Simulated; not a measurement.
# The vacancy V_O (site 1) in PdSO4 (C2/c) at charge −1, part 2 of 2

Wanted: the geometry of V_O (site 1) at charge −1 in PdSO4 (C2/c), and the states that it brings. We take a cell of 48 host atoms with 1 O taken out.

Plane-wave PAW DFT, LDA and PBEsol; relaxation and single points of a defect supercell at fixed charge in a uniform background.

So far: Starting point; Geometry, LDA.

## Step 3: Single point

Level of this step: plane-wave PAW DFT, LDA; single point of a charged defect supercell on the structure relaxed with LDA.

Defect states can disperse in a cell of this size, so the energy is taken again at a 2×2×2 shifted mesh, on the relaxed structure. This run also reports how far each state near the gap is spread, and the spin density at the nuclei.

The sampling is now a 2×2×2 shifted mesh.

qm1_M1.point/input.yaml

```yaml
crystal:
  checkpoint: "../qm1_M1.relax.run"
  host: checkpoint
total_charge: -1
basis:
  ecutwfc: 420
  xc_grid: 2
hamiltonian:
  xc: lda
kpoints:
  mp_grid: { grid: [2, 2, 2], shift: [0.5, 0.5, 0.5] }
magnetization:
  spin_polarized: true
  initial_magnetization: 1
  spin_locking: { lock_magnetization: hard }
scf:
  occupations: { method: fermi_dirac, width: 0.01 }
  max_iter: 80
output:
  forces: true
  eigenvalues: true
  charged_corrections:
    epsilon: [[4.16, 0.0, -0.48], [0.0, 4.15, 0.0], [-0.48, 0.0, 4.56]]
    static_epsilon: [[5.67, 0.0, -0.63], [0.0, 5.51, 0.0], [-0.63, 0.0, 6.21]]
    defect_position: [0.643647, 0.451239, 0.564137]
  eigenstates: { localisation: true }
  populations: true
  efg: {}
checkpoint:
  write: "../qm1_M1.point.run"
  compress: false
  write_wavefunctions: false
  write_every: 100000
```

The run is started by

```sh
$ dft run input.yaml --threads 4 --pin off --max-ram 6594MiB --backend cpu --events-out ev --progress --plain --runs-dir out
```

Numbers of over 12 decimals in the logs are rounded to 6 here.

Log:

```text
[...]
crystal.checkpoint: the structure is that of <dir>, a `relax` run, at its step 12: its result, under lda at a charge of -1 e; 47 atoms read, 1 with a starting moment; this run starts in the magnetic order that was found there; [...]
Pd: output.efg is read without spin–orbit coupling, which moves field gradients at and beside such atoms by some per cent and up to a factor of two; PAW files take it under magnetization.noncollinear and magnetization.spin_orbit
[...]
Crystal: 47 atoms, lattice volume = 652.677 Å³
Basis set: ecut = 420 eV, 12737 PW (Γ), exchange–correlation on 144×128×128 points (8 copies of the dense FFT grid, shifted against one another)
Bands: 237, of which v1, the nominal top of the filled ones, is band 190 counted from 1 (189 counted from 0)
Symmetry: 1 space group operations
[...]
k-points: 4 of 8 (time reversal used)
[...]
Starting moments: Σ|m| = 1 μB on 1 of 47 sites
[...]
SCF iter   1: F=—  HF=-78911.318676 eV  |F-HF|=—  |Δ(HF+E_count)|=         —  Δρ=6.79e-2 (↑6.73e-2 ↓6.79e-2)  dr2=9.41e1  dr2_m=3.70e-1  M=1.000 μB ∫|m|=1.055 μB  β_m=0.30  ethr=3.10e-3  ⟨swp⟩=6.0  Hψ=7296  notcnv=0  defer=252
[...]
SCF iter  15: F=-78885.819384 eV  HF=-78885.819384 eV  |F-HF|=1.48e-8  |Δ(HF+E_count)|=   1.95e-9  Δρ=1.15e-6 (↑1.15e-6 ↓7.32e-7)  dr2=2.51e-8  dr2_m=8.26e-10  M=1.000 μB ∫|m|=1.070 μB  ethr=2.64e-11  ⟨swp⟩=11.6  Hψ=8555  notcnv=0
SCF 1 converged in 15 iterations: F = -78885.819384 eV  dr2 = 2.51e-8
[...]
SCF converged after 15 iterations
[...]
Magnetization: 1.0000 μB (190.0000 up, 189.0000 down)
Absolute magnetization: 1.0603 μB (∫|ρ↑−ρ↓|, with the PAW one-centre terms)
[...]
Per-site moments (μB) at R_I (Å): [(0.087476, 0.819348), (0.024413, 0.815623), (0.038630, 0.808916), [... 44 left out ...]
Free energy (F): -78885.819384 eV
[...]
Internal energy: -78885.819380 eV  (E = F + TS)
E sigma→0 (E₀):  -78885.819382 eV
Entropy (-TS):   -0.000004 eV (-0.000 meV/atom)
Fermi energy:    6.474162 (↑ 6.516716, ↓ 6.032274) eV
[...]
--- Forces (eV/Å), atoms counted from 1 ---
  atom   1  Pd     0.00411458     0.01088654    -0.01474510
  atom   2  Pd     0.00036314    -0.01966610    -0.00263971
  [... 5 atoms left out ...]
  atom   8  Pd    -0.07137647    -0.11350791     0.21789095
  [... 2 atoms left out ...]
  atom  11  S      0.06737714     0.06239323     0.00786687
  [... 2 atoms left out ...]
  atom  14  S      0.11284200     0.19461841     0.03792201
  [... 4 atoms left out ...]
  atom  19  O     -0.03536261    -0.10595674    -0.13442356
  atom  20  O      0.14991484     0.11609546     0.00329780
  [... 2 atoms left out ...]
  atom  23  O     -0.06474169    -0.05580737     0.02689003
  [... 2 atoms left out ...]
  atom  26  O     -0.08312102    -0.08457936    -0.13711068
  [... 3 atoms left out ...]
  atom  30  O      0.01984806    -0.01829440    -0.02908159
  [... 6 atoms left out ...]
  atom  37  O     -0.04713534     0.00167403    -0.00464807
  [... 5 atoms left out ...]
  atom  43  O     -0.02713603     0.01286163     0.01971233
  [... 4 atoms left out ...]
  max |Σ_I F_I| component: 1.44e-5 eV/Å
--- PAW observables at the nuclei: V_zz in 10²¹ V/m², potentials from the cell's mean, atoms counted from 1 ---
  [... 14 lines on atoms farther from the defect left out ...]
  atom   8  Pd V_zz =   -14.279360   η = 0.3691   by run symmetry: allowed
            electrostatic potential = -7241.677951 V   contact ρ = 862059.678746 e/Å³   contact ρ_s (e/Å³): all electrons -1.649335, valence -0.526048
  [... 4 lines on atoms farther from the defect left out ...]
  atom  11  S  V_zz =   -12.799325   η = 0.0714   by run symmetry: allowed
[...]
atom  14  S  V_zz =    -0.921135   η = 0.8738   by run symmetry: allowed
[...]
atom  19  O  V_zz =   +13.722106   η = 0.3671   by run symmetry: allowed
[...]
atom  20  O  V_zz =   +13.595606   η = 0.2029   by run symmetry: allowed
[...]
atom  23  O  V_zz =   +13.639762   η = 0.3149   by run symmetry: allowed
[...]
atom  26  O  V_zz =   +12.431736   η = 0.3751   by run symmetry: allowed
[...]
atom  30  O  V_zz =   +13.162996   η = 0.5761   by run symmetry: allowed
[...]
atom  37  O  V_zz =   +13.157519   η = 0.7410   by run symmetry: allowed
[...]
atom  43  O  V_zz =   +14.538697   η = 0.4051   by run symmetry: allowed
[...]
F Makov-Payne    = n/a  (the rows are of the electrons' constant alone; dft place-levels tells what screens the charge)
[...]
--- Band table (eV; the first three rows and the last of 8) ---
[...]
[... further k-points left out ...]
--- Löwdin populations: 47 sites ---
  site symbol       q [e]    m [muB]
     0     Pd     16.7797     0.0934
     1     Pd     16.7392     0.0251
  [... 5 atoms left out ...]
     7     Pd     17.0242     0.4322
  [... 2 atoms left out ...]
    10      S      4.2768     0.0490
  [... 2 atoms left out ...]
    13      S      3.5276     0.0029
  [... 4 atoms left out ...]
    18      O      6.7678     0.0122
    19      O      6.7953     0.0435
  [... 2 atoms left out ...]
    22      O      6.7593     0.0040
  [... 2 atoms left out ...]
    25      O      6.7867     0.0463
  [... 3 atoms left out ...]
    29      O      6.7712     0.0008
  [... 6 atoms left out ...]
    36      O      6.7467     0.0020
  [... 5 atoms left out ...]
    42      O      6.7466     0.0074
  [... 4 atoms left out ...]
  spilling = 0.016230 (of n_electrons = 379.000000)
```

Wall time 97 s (4 threads of Arm Neoverse V2, shared host); peak memory 3.2 GiB; 6.3 min of CPU time.

Under LDA at a 2×2×2 shifted mesh the largest force component on this structure is 0.22 eV/Å, so it isn't at rest in these settings.

States next to the filling edge at the first k-point, on the run's own zero (eigenstates.tsv). The participation number counts the atoms that a state is spread over, of 47; bands count from 0.

| spin | band | energy (eV) | occupation | participation | largest share on | share |
| --- | --- | --- | --- | --- | --- | --- |
| down | 183 | 5.103 | 1.00 | 7.8 | Pd8 | 0.24 |
| down | 184 | 5.126 | 1.00 | 8.2 | Pd2 | 0.28 |
| down | 185 | 5.218 | 1.00 | 7.1 | Pd1 | 0.23 |
| down | 186 | 5.284 | 1.00 | 6.3 | Pd1 | 0.31 |
| down | 187 | 5.366 | 1.00 | 4.9 | Pd8 | 0.41 |
| down | 188 | 5.495 | 1.00 | 2.6 | Pd8 | 0.61 |
| down | 189 | 6.527 | 0.00 | 17.0 | Pd6 | 0.13 |
| down | 190 | 6.801 | 0.00 | 14.4 | Pd5 | 0.17 |
| down | 191 | 6.816 | 0.00 | 13.3 | Pd5 | 0.17 |
| down | 192 | 6.861 | 0.00 | 10.5 | Pd6 | 0.25 |
| down | 193 | 7.058 | 0.00 | 7.5 | Pd2 | 0.33 |
| up | 184 | 5.077 | 1.00 | 10.7 | Pd8 | 0.17 |
| up | 185 | 5.161 | 1.00 | 7.5 | Pd1 | 0.28 |
| up | 186 | 5.196 | 1.00 | 6.7 | Pd8 | 0.32 |
| up | 187 | 5.291 | 1.00 | 7.4 | Pd1 | 0.24 |
| up | 188 | 5.379 | 1.00 | 5.2 | Pd8 | 0.39 |
| up | 189 | 6.330 | 1.00 | 7.3 | Pd8 | 0.34 |
| up | 190 | 6.632 | 0.00 | 14.9 | Pd6 | 0.14 |
| up | 191 | 6.787 | 0.00 | 8.8 | Pd5 | 0.29 |
| up | 192 | 6.822 | 0.00 | 11.3 | Pd4 | 0.21 |
| up | 193 | 6.997 | 0.00 | 11.6 | Pd1 | 0.23 |
| up | 194 | 7.048 | 0.00 | 7.7 | Pd2 | 0.32 |

Under LDA at the first k-point of a 2×2×2 shifted mesh, the highest filled state is spin up, spread over 7 of 47 atoms, and the lowest empty one, 0.20 eV above it, is spin down, spread over 17 of 47 atoms.

Valence electrons by atom (Löwdin), nearest atoms first, with the excess over far atoms of the same element, which can also hold differences between inequivalent host sites (the log counts sites from 0):

| atom | distance from the centre (Å) | electrons | excess |
| --- | --- | --- | --- |
| S11 | 1.23 | 4.277 | 0.751 |
| Pd8 | 1.63 | 17.024 | 0.284 |
| O19 | 2.02 | 6.768 | 0.007 |
| O43 | 2.24 | 6.747 | -0.014 |
| O23 | 2.48 | 6.759 | -0.001 |
| O26 | 2.75 | 6.787 | 0.026 |
| O20 | 2.79 | 6.795 | 0.035 |
| O37 | 3.10 | 6.747 | -0.014 |

The largest moments in the atoms' spheres: Pd8 0.41, Pd1 0.09, Pd3 0.04, O38 0.03, O26 0.03, O20 0.03 μB.

Isotropic hyperfine couplings from the contact spin densities (Fermi contact term with core polarisation, no dipolar part), the largest:

| atom | isotope | distance from the centre (Å) | contact spin density (e/Å³) | A (MHz) |
| --- | --- | --- | --- | --- |
| S11 | 33S | 1.23 | 2.12 | 108.0 |
| O20 | 17O | 2.79 | 0.740 | -66.5 |
| Pd8 | 105Pd | 1.63 | -1.65 | 50.3 |
| O38 | 17O | 3.84 | 0.422 | -37.9 |
| O43 | 17O | 2.24 | 0.411 | -36.9 |
| O26 | 17O | 2.75 | 0.390 | -35.1 |
| O23 | 17O | 2.48 | 0.273 | -24.5 |
| O33 | 17O | 5.70 | 0.163 | -14.6 |
| O31 | 17O | 5.13 | 0.108 | -9.7 |
| O21 | 17O | 3.39 | 0.100 | -9.0 |

## Step 4: Levels and charges at this geometry, PBEsol

PBEsol on the same structure is run to see how far the result rests on the functional, though not on the errors that semilocal functionals share; the sampling changes too, to the zone centre alone, so differences hold both changes. This run also reports how far each state near the gap is spread, and the spin density at the nuclei.

The sampling is now the zone centre alone.

qm1_M1.pbesol/input.yaml, as its differences from qm1_M1.point/input.yaml of step 3:

```diff
@@ -8,5 +8,5 @@
 hamiltonian:
-  xc: lda
+  xc: pbesol
 kpoints:
-  mp_grid: { grid: [2, 2, 2], shift: [0.5, 0.5, 0.5] }
+  mp_grid: { grid: [1, 1, 1] }
 magnetization:
@@ -29,3 +29,4 @@
 checkpoint:
-  write: "../qm1_M1.point.run"
+  read: "../qm1_M1.relax.run"
+  write: "../qm1_M1.pbesol.run"
   compress: false
```

Log:

```text
[...]
Warning: checkpoint.read: hamiltonian.xc differs: saved lda, current pbesol; the SCF iterates under this deck's functional from the saved state
[...]
Crystal: 47 atoms, lattice volume = 652.677 Å³
Basis set: ecut = 420 eV, 12737 PW (Γ), exchange–correlation on 144×128×128 points (8 copies of the dense FFT grid, shifted against one another)
Bands: 237, of which v1, the nominal top of the filled ones, is band 190 counted from 1 (189 counted from 0)
Symmetry: 1 space group operations
[...]
k-points: 1
[...]
Starting moments: Σ|m| = 1 μB on 47 of 47 sites; this step starts from the density that it was given
[...]
iter 1 solved again at ethr=2.12e-5 eV; its pass at ethr=3.10e-3 eV (dr2=8.02e-2 eV) is discarded
[...]
atom  43  O  V_zz =   +14.715803   η = 0.4118   by run symmetry: allowed
[...]
--- Band table (eV) ---
[...]
--- Löwdin populations: 47 sites ---
  site symbol       q [e]    m [muB]
     0     Pd     16.7721     0.0762
     1     Pd     16.7408     0.0337
[...]
7     Pd     17.0055     0.4419
[...]
10      S      4.2788     0.0462
[...]
13      S      3.5262     0.0043
[...]
18      O      6.7726     0.0075
    19      O      6.7974     0.0437
[...]
22      O      6.7609     0.0028
[...]
25      O      6.7875     0.0454
  [... 3 atoms left out ...]
    29      O      6.7732    -0.0003
  [... 6 atoms left out ...]
    36      O      6.7501     0.0017
  [... 5 atoms left out ...]
    42      O      6.7486     0.0000
  [... 4 atoms left out ...]
  spilling = 0.016045 (of n_electrons = 379.000000)
[key lines of the parts left out:]
SCF converged after 11 iterations
Magnetization: 1.0000 μB (190.0000 up, 189.0000 down)
Free energy (F): -79679.574078 eV
Fermi energy:    6.662657 (↑ 6.725673, ↓ 6.264818) eV
```

It took 16 s on 4 threads; peak memory 1.2 GiB.

Under PBEsol at the zone centre alone the largest force component on this structure is 0.36 eV/Å, so it isn't at rest in these settings.

Under PBEsol at the zone centre alone, the highest filled state is spin up, spread over 6 of 47 atoms, and the lowest empty one, 0.30 eV above it, is spin down, spread over 17 of 47 atoms.

The largest moments in the atoms' spheres: Pd8 0.42, Pd1 0.07, Pd3 0.05, Pd2 0.03, O26 0.03, O20 0.03 μB.

Isotropic hyperfine couplings from the contact spin densities (Fermi contact term with core polarisation, no dipolar part), the largest:

| atom | isotope | distance from the centre (Å) | contact spin density (e/Å³) | A (MHz) |
| --- | --- | --- | --- | --- |
| S11 | 33S | 1.23 | 1.83 | 93.3 |
| O20 | 17O | 2.79 | 0.733 | -65.8 |
| Pd8 | 105Pd | 1.63 | -1.90 | 57.8 |
| O26 | 17O | 2.75 | 0.423 | -38.0 |
| O43 | 17O | 2.24 | 0.321 | -28.8 |

From the caveats of place-levels on the LDA run of this state at a 2×2×2 shifted mesh, each cut to its opening words:

- charge −1 (1 μB): how wide its charge is, is not read beside other atoms or cores, and a band state would take no correction
- charge −1 (1 μB): a band-filling correction moves a carrier to the host's band edge, which changes its energy by -0.074 eV
- charge −1 (1 μB): its sublattices stand up to 0.0921 Å off the host's, which by the two runs' forces adds about +0.03 eV to its energy against the host's, and moves the band [...]
- charge −1 (1 μB): its displacements don't fall off away from the defect: farther atoms stand 0.091 Å off the host's places
- charge −1 (1 μB): it set out from the moments of a save, which an earlier run chose

## Step 5: Summary of results

- charge: −1
- total moment: 1.00 μB, locked in the input
- energy gained in the first finished relaxation of this state as set up: 4.31 eV, from the randomly displaced start
- largest displacement from the ideal sites (LDA): 0.42 Å
- atoms nearest to the centre (LDA): S 1.23, Pd 1.63, O 2.02, O 2.24, O 2.48, O 2.75, O 2.79 Å
- highest filled state at the first k-point (LDA, 2×2×2 shifted mesh): spin up, spread over 7 of 47 atoms
- lowest empty state at the first k-point (LDA, 2×2×2 shifted mesh): 0.20 eV above it, spin down, spread over 17 of 47 atoms
- largest moment in an atom's sphere (LDA, 2×2×2 shifted mesh): 0.41 μB on Pd8
- highest filled state at the first k-point (PBEsol, zone centre alone): spin up, spread over 6 of 47 atoms
- lowest empty state at the first k-point (PBEsol, zone centre alone): 0.30 eV above it, spin down, spread over 17 of 47 atoms
- largest moment in an atom's sphere (PBEsol, zone centre alone): 0.42 μB on Pd8

In words: At charge −1 the cell relaxes by 4.31 eV from its start (a figure that depends in part on that start) in its first finished relaxation; after the last one (LDA) atoms stand up to 0.42 Å from the ideal sites; at the first k-point (LDA, 2×2×2 shifted mesh) the highest filled state is spread over 7 of 47 atoms and the lowest empty one lies 0.20 eV above it. place-levels (LDA) holds charge −1 at 1 μB, and puts (0/−1) at 1.25 eV (with band filling) above the valence top, with a gap of 1.25 eV. The energy fell by 4.311 eV from the randomly displaced start; against the sites as typed, O19 ends farthest off, by 0.42 Å, once the mean shift is taken out. Under LDA at a 2×2×2 shifted mesh the largest force component on this structure is 0.22 eV/Å, so it isn't at rest in these settings. Under LDA at a 2×2×2 shifted mesh, the place-levels run that reads this state adds a band-filling term of -0.07 eV, which it does where it finds carriers beyond a band edge of the host. What this leaves open (LDA results): LDA makes the gap too small and tends to spread out bound carriers; spin–orbit coupling, which can matter with heavy atoms, is left out; force components of up to 0.22 eV/Å remain in a run at the final settings.

[Logs are printed without paths, hosts, clocks, repeated set-up lines and the standing remarks that a program may print on its own settings, such as how far it seeks lower states.]

[Hosts, paths, dates, database ids (printed as entryN), source tags and the programs' standing remarks are cut or masked in the printed files.]

[A defect's name tells the site on which it was built; relaxed atoms can leave that site.]

[For some hosts the program warned that the k-mesh of the response run may be too coarse for force constants and the static dielectric constant; such warnings are not shown here.]
